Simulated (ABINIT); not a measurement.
# RbCaH3 (Pm-3m): a self-consistent loop beyond G0W0, cycle by cycle, part 4 of 4

How far does self-consistency move the gap of RbCaH3 (Pm-3m)?

ABINIT 10.8.3; LDA and many-body steps on it, plane waves. Known limits of the many-body steps: not at the basis limit; no spin-orbit coupling; coarse k mesh.

So far. Step 20 (QSGW, cycle 6): Against the cycle before, the gap moves by −0.054 eV.

## 23. QSGW, cycle 7

This step: QSGW on LDA, plane waves, norm-conserving pseudopotentials.

The input, run.abi:

```
acell 3*1.0 Angstrom
rprim 
  4.547000000000 0.000000000000 0.000000000000
  0.000000000000 4.547000000000 0.000000000000
  0.000000000000 0.000000000000 4.547000000000
ntypat 3
znucl 37 20 1
natom 5
typat 1 2 3 3 3
xred 
  0.000000000000 0.000000000000 0.000000000000
  0.500000000000 0.500000000000 0.500000000000
  0.000000000000 0.500000000000 0.500000000000
  0.500000000000 0.000000000000 0.500000000000
  0.500000000000 0.500000000000 0.000000000000
pp_dirpath "pseudos"
pseudos "Rb.upf, Ca.upf, H.upf"
ecut 31
ngkpt 2 2 2
nshiftk 1
shiftk 0 0 0
kptopt 1
chksymbreak 0
istwfk *1
occopt 1
irdwfk 1
optdriver 4
nband 49
gwcalctyp 28
ecutsigx 31
symsigma 0
nkptgw 4
kptgw 
  0.0000000000 0.0000000000 0.0000000000
  0.5000000000 0.0000000000 0.0000000000
  0.5000000000 0.5000000000 0.0000000000
  0.5000000000 0.5000000000 0.5000000000
bdgw 
  9 35
  9 35
  9 35
  9 35
ecuteps 3.2
irdscr 1
ppmodel 1
irdqps 1
rhoqpmix 0.3
indata_prefix "in"
outdata_prefix "out"
tmpdata_prefix "tmp"
```

Launch:

```sh
$ OMP_NUM_THREADS=1 mpirun -n 4 abinit run.abi > log
```

Numbers of over 12 decimals in the logs are rounded to 6 here.

The log of the run:

```text
.Version 10.8.3 of ABINIT. v10.8.2 released Aug 2026.

 Symmetries : space group Pm -3 m (#221); Bravais cP (primitive cubic)
[... echo of the input left out ...]
== DATASET  1 ==================================================================
-   mpi_nproc: 4, omp_nthreads: 1 (-1 if OMP is not activated)

--- !DatasetInfo
iteration_state: {dtset: 1, }
dimensions: {natom: 5, nkpt: 4, mband: 49, nsppol: 1, nspinor: 1, nspden: 1, mpw: 5248, }
cutoff_energies: {ecut:  31.0, pawecutdg:  -1.0, }
[...]
.  kptgw no:  2; Maximum DeltaE = (  -0.029  -0.003) for band index: 24
.  kptgw no:  3; Maximum DeltaE = (  -0.029  -0.012) for band index: 24
.  kptgw no:  4; Maximum DeltaE = (   0.023  -0.000) for band index:  9

== END DATASET(S) ==============================================================
================================================================================

 -outvars: echo values of variables after computation  --------
           etotal      0.0000000000E+00
            nband          49
             nkpt           4
          spgroup         221
 [... the other variables as echoed above ...]

 Calculation completed.
```

Elapsed: 17 s, on 4 MPI ranks of Arm Neoverse V1, shared host; peak memory 1.3 GiB.

This step gave:

```yaml
quasiparticle_gap_on_the_mesh: 6.310 eV
gap_of_the_density_functional_on_the_mesh: 2.932 eV
k_of_the_valence_top: 0.5, 0, 0
k_of_the_conduction_bottom: 0.5, 0.5, 0
least_direct_quasiparticle_gap_on_the_computed_points: 6.487 eV
```

Against the cycle before, the gap moves by −0.035 eV.

## 24. Screening, 2×2×2 mesh, 49 bands, screening to 87.1 eV

This step: RPA screening on LDA, plane waves, norm-conserving pseudopotentials.

Edit run.abi of step 23 so:

```diff
@@ -26,23 +26,13 @@
 irdwfk 1
-optdriver 4
+optdriver 3
 nband 49
+ecuteps 3.2
+inclvkb 2
+awtr 1
+symchi 1
 gwcalctyp 28
-ecutsigx 31
-symsigma 0
-nkptgw 4
-kptgw 
-  0.0000000000 0.0000000000 0.0000000000
-  0.5000000000 0.0000000000 0.0000000000
-  0.5000000000 0.5000000000 0.0000000000
-  0.5000000000 0.5000000000 0.5000000000
-bdgw 
-  9 35
-  9 35
-  9 35
-  9 35
-ecuteps 3.2
-irdscr 1
-ppmodel 1
-irdqps 1
-rhoqpmix 0.3
+mbpt_sciss 3.902 eV
+nqptdm 1
+qptdm 
+  0 0 0
 indata_prefix "in"
```

The log of the run:

```text
.Version 10.8.3 of ABINIT. v10.8.2 released Aug 2026.

 Symmetries : space group Pm -3 m (#221); Bravais cP (primitive cubic)
[... echo of the input left out ...]
== DATASET  1 ==================================================================
-   mpi_nproc: 4, omp_nthreads: 1 (-1 if OMP is not activated)

--- !DatasetInfo
iteration_state: {dtset: 1, }
dimensions: {natom: 5, nkpt: 4, mband: 49, nsppol: 1, nspinor: 1, nspden: 1, mpw: 5248, }
cutoff_energies: {ecut:  31.0, pawecutdg:  -1.0, }
[...]
[... chi0 elements left out ...]
 For q-point:  0.000010 0.000020 0.000030
  dielectric constant =   2.6844
  dielectric constant without local fields =   2.9149

  Average fulfillment of the sum rule on Im[epsilon] for q-point    1 :     64.46  [%]
[... wings left out ...]
== END DATASET(S) ==============================================================
================================================================================

 -outvars: echo values of variables after computation  --------
           etotal      0.0000000000E+00
            nband          49
             nkpt           4
          spgroup         221
 [... the other variables as echoed above ...]

 Calculation completed.
```

Run time: 4.4 s. Hardware: 4 MPI ranks; peak memory 0.48 GiB; 17 s of CPU time.

This step gave:

* ε∞ with local fields, on this mesh, along the program's q direction: 2.684
* the same without local fields: 2.915
* plasma frequency: 17.96 eV
* plane waves in the screening matrix: 171

This screening uses the functional's bands under a rigid shift, the mean opening of the cycle before.

## 25. Screening, 2×2×2 mesh, 49 bands, screening to 87.1 eV

This step: RPA screening on LDA from quasiparticle energies and orbitals, plane waves, norm-conserving pseudopotentials.

Edit run.abi of step 24 so:

```diff
@@ -32,7 +32,9 @@
 symchi 1
+irdqps 1
 gwcalctyp 28
-mbpt_sciss 3.902 eV
-nqptdm 1
+nqptdm 3
 qptdm 
-  0 0 0
+  0.5000000000 0.0000000000 0.0000000000
+  0.5000000000 0.5000000000 0.0000000000
+  0.5000000000 0.5000000000 0.5000000000
 indata_prefix "in"
```

The input, mrgscr.stdin:

```
2
merged
q0_SCR
out_SCR
1
```

Launch:

```sh
$ OMP_NUM_THREADS=1 mpirun -n 4 abinit run.abi > log; mrgscr < mrgscr.stdin
```

The log of the run:

```text
.Version 10.8.3 of ABINIT. v10.8.2 released Aug 2026.

 Symmetries : space group Pm -3 m (#221); Bravais cP (primitive cubic)
[... echo of the input left out ...]
== DATASET  1 ==================================================================
-   mpi_nproc: 4, omp_nthreads: 1 (-1 if OMP is not activated)

--- !DatasetInfo
iteration_state: {dtset: 1, }
dimensions: {natom: 5, nkpt: 4, mband: 49, nsppol: 1, nspinor: 1, nspden: 1, mpw: 5248, }
cutoff_energies: {ecut:  31.0, pawecutdg:  -1.0, }
[...]
q-point number  1        q = ( 0.500000, 0.000000, 0.000000) [r.l.u.]
--------------------------------------------------------------------------------
[... chi0 elements left out ...]
  Average fulfillment of the sum rule on Im[epsilon] for q-point    2 :     78.26  [%]

--------------------------------------------------------------------------------
  q-point number  2        q = ( 0.500000, 0.500000, 0.000000) [r.l.u.]
--------------------------------------------------------------------------------
[... chi0 elements left out ...]
  Average fulfillment of the sum rule on Im[epsilon] for q-point    3 :     73.91  [%]

 [... 1 further q-points ...]
```

It took 3.8 s on 4 MPI ranks; peak memory 0.4 GiB.

This step gave:

| Quantity | Value |
| --- | --- |
| plasma frequency | 17.96 eV |
| plane waves in the screening matrix | 171 |

This screening reads the quasiparticle levels of the cycle before.

## 26. QSGW, cycle 8

This step: QSGW on LDA, plane waves, norm-conserving pseudopotentials.

Edit run.abi of step 25 so:

```diff
@@ -26,12 +26,10 @@
 irdwfk 1
-optdriver 3
+optdriver 4
 nband 49
-ecuteps 3.2
-inclvkb 2
-awtr 1
-symchi 1
-irdqps 1
 gwcalctyp 28
-nqptdm 3
-qptdm 
+ecutsigx 31
+symsigma 0
+nkptgw 4
+kptgw 
+  0.0000000000 0.0000000000 0.0000000000
   0.5000000000 0.0000000000 0.0000000000
@@ -39,2 +37,12 @@
   0.5000000000 0.5000000000 0.5000000000
+bdgw 
+  9 35
+  9 35
+  9 35
+  9 35
+ecuteps 3.2
+irdscr 1
+ppmodel 1
+irdqps 1
+rhoqpmix 0.3
 indata_prefix "in"
```

Launch:

```sh
$ OMP_NUM_THREADS=1 mpirun -n 4 abinit run.abi > log
```

The log of the run:

```text
.Version 10.8.3 of ABINIT. v10.8.2 released Aug 2026.

 Symmetries : space group Pm -3 m (#221); Bravais cP (primitive cubic)
[... echo of the input left out ...]
== DATASET  1 ==================================================================
-   mpi_nproc: 4, omp_nthreads: 1 (-1 if OMP is not activated)

--- !DatasetInfo
iteration_state: {dtset: 1, }
dimensions: {natom: 5, nkpt: 4, mband: 49, nsppol: 1, nspinor: 1, nspden: 1, mpw: 5248, }
cutoff_energies: {ecut:  31.0, pawecutdg:  -1.0, }
[...]
.  kptgw no:  2; Maximum DeltaE = (  -0.017  -0.002) for band index: 24
.  kptgw no:  3; Maximum DeltaE = (  -0.011  -0.008) for band index: 24
.  kptgw no:  4; Maximum DeltaE = (  -0.017  -0.000) for band index: 16

== END DATASET(S) ==============================================================
================================================================================

 -outvars: echo values of variables after computation  --------
           etotal      0.0000000000E+00
            nband          49
             nkpt           4
          spgroup         221
 [... the other variables as echoed above ...]

 Calculation completed.
```

Run time: 15 s. Hardware: 4 MPI ranks; peak memory 1.3 GiB; 60 s of CPU time.

This step gave:

```yaml
quasiparticle_gap_on_the_mesh: 6.292 eV
gap_of_the_density_functional_on_the_mesh: 2.932 eV
k_of_the_valence_top: 0.5, 0, 0
k_of_the_conduction_bottom: 0.5, 0.5, 0
least_direct_quasiparticle_gap_on_the_computed_points: 6.47 eV
```

Against the cycle before, the gap moves by −0.018 eV.

## 27. Screening, 2×2×2 mesh, 49 bands, screening to 87.1 eV

This step: RPA screening on LDA, plane waves, norm-conserving pseudopotentials.

Edit run.abi of step 26 so:

```diff
@@ -26,23 +26,13 @@
 irdwfk 1
-optdriver 4
+optdriver 3
 nband 49
+ecuteps 3.2
+inclvkb 2
+awtr 1
+symchi 1
 gwcalctyp 28
-ecutsigx 31
-symsigma 0
-nkptgw 4
-kptgw 
-  0.0000000000 0.0000000000 0.0000000000
-  0.5000000000 0.0000000000 0.0000000000
-  0.5000000000 0.5000000000 0.0000000000
-  0.5000000000 0.5000000000 0.5000000000
-bdgw 
-  9 35
-  9 35
-  9 35
-  9 35
-ecuteps 3.2
-irdscr 1
-ppmodel 1
-irdqps 1
-rhoqpmix 0.3
+mbpt_sciss 3.885 eV
+nqptdm 1
+qptdm 
+  0 0 0
 indata_prefix "in"
```

The log of the run:

```text
.Version 10.8.3 of ABINIT. v10.8.2 released Aug 2026.

 Symmetries : space group Pm -3 m (#221); Bravais cP (primitive cubic)
[... echo of the input left out ...]
== DATASET  1 ==================================================================
-   mpi_nproc: 4, omp_nthreads: 1 (-1 if OMP is not activated)

--- !DatasetInfo
iteration_state: {dtset: 1, }
dimensions: {natom: 5, nkpt: 4, mband: 49, nsppol: 1, nspinor: 1, nspden: 1, mpw: 5248, }
cutoff_energies: {ecut:  31.0, pawecutdg:  -1.0, }
[...]
[... chi0 elements left out ...]
 For q-point:  0.000010 0.000020 0.000030
  dielectric constant =   2.6871
  dielectric constant without local fields =   2.9181

  Average fulfillment of the sum rule on Im[epsilon] for q-point    1 :     64.41  [%]
[... wings left out ...]
== END DATASET(S) ==============================================================
================================================================================

 -outvars: echo values of variables after computation  --------
           etotal      0.0000000000E+00
            nband          49
             nkpt           4
          spgroup         221
 [... the other variables as echoed above ...]

 Calculation completed.
```

Run time: 4.3 s. Hardware: 4 MPI ranks; peak memory 0.48 GiB; 17 s of CPU time.

This step gave:

```
ε∞ with local fields, on this mesh, along the program's q direction : 2.687
the same without local fields                                       : 2.918
plasma frequency                                                    : 17.96 eV
plane waves in the screening matrix                                 : 171
```

This screening uses the functional's bands under a rigid shift, the mean opening of the cycle before.

## 28. Screening, 2×2×2 mesh, 49 bands, screening to 87.1 eV

This step: RPA screening on LDA from quasiparticle energies and orbitals, plane waves, norm-conserving pseudopotentials.

Edit run.abi of step 27 so:

```diff
@@ -32,7 +32,9 @@
 symchi 1
+irdqps 1
 gwcalctyp 28
-mbpt_sciss 3.885 eV
-nqptdm 1
+nqptdm 3
 qptdm 
-  0 0 0
+  0.5000000000 0.0000000000 0.0000000000
+  0.5000000000 0.5000000000 0.0000000000
+  0.5000000000 0.5000000000 0.5000000000
 indata_prefix "in"
```

mrgscr.stdin is that of step 25.

Launch:

```sh
$ OMP_NUM_THREADS=1 mpirun -n 4 abinit run.abi > log; mrgscr < mrgscr.stdin
```

The log of the run:

```text
.Version 10.8.3 of ABINIT. v10.8.2 released Aug 2026.

 Symmetries : space group Pm -3 m (#221); Bravais cP (primitive cubic)
[... echo of the input left out ...]
== DATASET  1 ==================================================================
-   mpi_nproc: 4, omp_nthreads: 1 (-1 if OMP is not activated)

--- !DatasetInfo
iteration_state: {dtset: 1, }
dimensions: {natom: 5, nkpt: 4, mband: 49, nsppol: 1, nspinor: 1, nspden: 1, mpw: 5248, }
cutoff_energies: {ecut:  31.0, pawecutdg:  -1.0, }
[...]
q-point number  1        q = ( 0.500000, 0.000000, 0.000000) [r.l.u.]
--------------------------------------------------------------------------------
[... chi0 elements left out ...]
  Average fulfillment of the sum rule on Im[epsilon] for q-point    2 :     78.24  [%]

--------------------------------------------------------------------------------
  q-point number  2        q = ( 0.500000, 0.500000, 0.000000) [r.l.u.]
--------------------------------------------------------------------------------
[... chi0 elements left out ...]
  Average fulfillment of the sum rule on Im[epsilon] for q-point    3 :     73.89  [%]

 [... 1 further q-points ...]
```

Wall time 3.8 s (4 MPI ranks); peak memory 0.4 GiB; 15 s of CPU time.

This step gave:

| Item | Value |
| --- | --- |
| plasma frequency | 17.96 eV |
| plane waves in the screening matrix | 171 |

This screening reads the quasiparticle levels of the cycle before.

## 29. QSGW, cycle 9

This step: QSGW on LDA, plane waves, norm-conserving pseudopotentials.

Edit run.abi of step 28 so:

```diff
@@ -26,12 +26,10 @@
 irdwfk 1
-optdriver 3
+optdriver 4
 nband 49
-ecuteps 3.2
-inclvkb 2
-awtr 1
-symchi 1
-irdqps 1
 gwcalctyp 28
-nqptdm 3
-qptdm 
+ecutsigx 31
+symsigma 0
+nkptgw 4
+kptgw 
+  0.0000000000 0.0000000000 0.0000000000
   0.5000000000 0.0000000000 0.0000000000
@@ -39,2 +37,12 @@
   0.5000000000 0.5000000000 0.5000000000
+bdgw 
+  9 35
+  9 35
+  9 35
+  9 35
+ecuteps 3.2
+irdscr 1
+ppmodel 1
+irdqps 1
+rhoqpmix 0.3
 indata_prefix "in"
```

Launch:

```sh
$ OMP_NUM_THREADS=1 mpirun -n 4 abinit run.abi > log
```

The log of the run:

```text
.Version 10.8.3 of ABINIT. v10.8.2 released Aug 2026.

 Symmetries : space group Pm -3 m (#221); Bravais cP (primitive cubic)
[... echo of the input left out ...]
== DATASET  1 ==================================================================
-   mpi_nproc: 4, omp_nthreads: 1 (-1 if OMP is not activated)

--- !DatasetInfo
iteration_state: {dtset: 1, }
dimensions: {natom: 5, nkpt: 4, mband: 49, nsppol: 1, nspinor: 1, nspden: 1, mpw: 5248, }
cutoff_energies: {ecut:  31.0, pawecutdg:  -1.0, }
[...]
.  kptgw no:  2; Maximum DeltaE = (  -0.007  -0.002) for band index: 24
.  kptgw no:  3; Maximum DeltaE = (  -0.005  -0.007) for band index: 24
.  kptgw no:  4; Maximum DeltaE = (  -0.004  -0.000) for band index: 14

== END DATASET(S) ==============================================================
================================================================================

 -outvars: echo values of variables after computation  --------
           etotal      0.0000000000E+00
            nband          49
             nkpt           4
          spgroup         221
 [... the other variables as echoed above ...]

 Calculation completed.
```

Wall time 15 s (4 MPI ranks); peak memory 1.3 GiB; 60 s of CPU time.

This step gave:

| Quantity | Value |
| --- | --- |
| quasiparticle gap on the mesh | 6.286 eV |
| gap of the density functional on the mesh | 2.932 eV |
| k of the valence top | 0.5, 0, 0 |
| k of the conduction bottom | 0.5, 0.5, 0 |
| least direct quasiparticle gap on the computed points | 6.463 eV |

Against the cycle before, the gap moves by −0.006 eV.

## 30. The runs together

Times are wall times on 4 MPI ranks of Arm Neoverse V1, shared host, good to a factor of about two. A run's time includes the screening step that it read.

```
          run   mesh  bands  screening cutoff (eV)  DFT gap (eV)  gap on the mesh (eV)  direct (eV)  ε∞ used   time
         G0W0  2×2×2     49                   87.1         2.932                 5.355        5.355     3.80  9.5 s
QSGW, cycle 1  2×2×2     49                   87.1         2.932                 5.641        5.806     3.80   22 s
QSGW, cycle 2  2×2×2     49                   87.1         2.932                 6.310        6.475     2.80   28 s
QSGW, cycle 3  2×2×2     49                   87.1         2.932                 6.468        6.632     2.69   29 s
QSGW, cycle 4  2×2×2     49                   87.1         2.932                 6.458        6.624     2.66   24 s
QSGW, cycle 5  2×2×2     49                   87.1         2.932                 6.399        6.570     2.66   24 s
QSGW, cycle 6  2×2×2     49                   87.1         2.932                 6.345        6.520     2.67   26 s
QSGW, cycle 7  2×2×2     49                   87.1         2.932                 6.310        6.487     2.68   26 s
QSGW, cycle 8  2×2×2     49                   87.1         2.932                 6.292        6.470     2.68   23 s
QSGW, cycle 9  2×2×2     49                   87.1         2.932                 6.286        6.463     2.69   23 s
```

## 31. Summary of results

| Quantity | Value |
| --- | --- |
| G0W0 | 5.355 eV |
| QSGW, cycle 1 | 5.641 eV |
| QSGW, cycle 2 | 6.310 eV |
| QSGW, cycle 3 | 6.468 eV |
| QSGW, cycle 4 | 6.458 eV |
| QSGW, cycle 5 | 6.399 eV |
| QSGW, cycle 6 | 6.345 eV |
| QSGW, cycle 7 | 6.310 eV |
| QSGW, cycle 8 | 6.292 eV |
| QSGW, cycle 9 | 6.286 eV |
| known limits | not at the basis limit; no spin-orbit coupling; coarse k mesh |

Only the bands that the input lists are updated; the others, empty or deep, keep the functional's energies or take a rigid shift. QSGW ends at 6.29 eV, +0.93 eV from G0W0, after 9 cycles that took 3.7 min beside the first screening; the last moved the gap by 0.006 eV. Bands and cutoff are finite, so the gap is not at the basis limit. The miss can reach some tenths of an eV and take either sign; the mesh is an error of its own. The 2×2×2 mesh is coarse for this cell, which bears on the long-range parts of exchange and screening. This is the ideal cubic cell; many perovskites, halides above all, are cubic only on average, and local tilts or off-centring can widen the gap. In the updated screening the q = 0 part is built from Kohn-Sham bands under a rigid shift, the other q from the quasiparticle levels. The many-body steps are scalar-relativistic: spin-orbit coupling is not in them.

[Paths, hosts, dates, memory and timing lines, banners, echoed tables and standing remarks are left out of the program output.]

[Logs are printed without paths, hosts, clocks, repeated set-up lines and the standing remarks that a program may print on its own settings, such as how far it seeks lower states.]

[Runs of the session that timed out or met a known fault of the program may be left out.]

[Hosts, paths, dates, database ids (printed as entryN), source tags and the programs' standing remarks are cut or masked in the printed files.]

[G0W0 gaps are taken among the corrected bands and points alone; a level outside them can change the order at an edge.]

[Where the unnamed code stands beside ABINIT at settings called matched, ABINIT's density can come from a denser mesh and the files from another edition; pairs whose starting gaps differed by over 0.03 eV were left out, so agreement reads better than it is.]
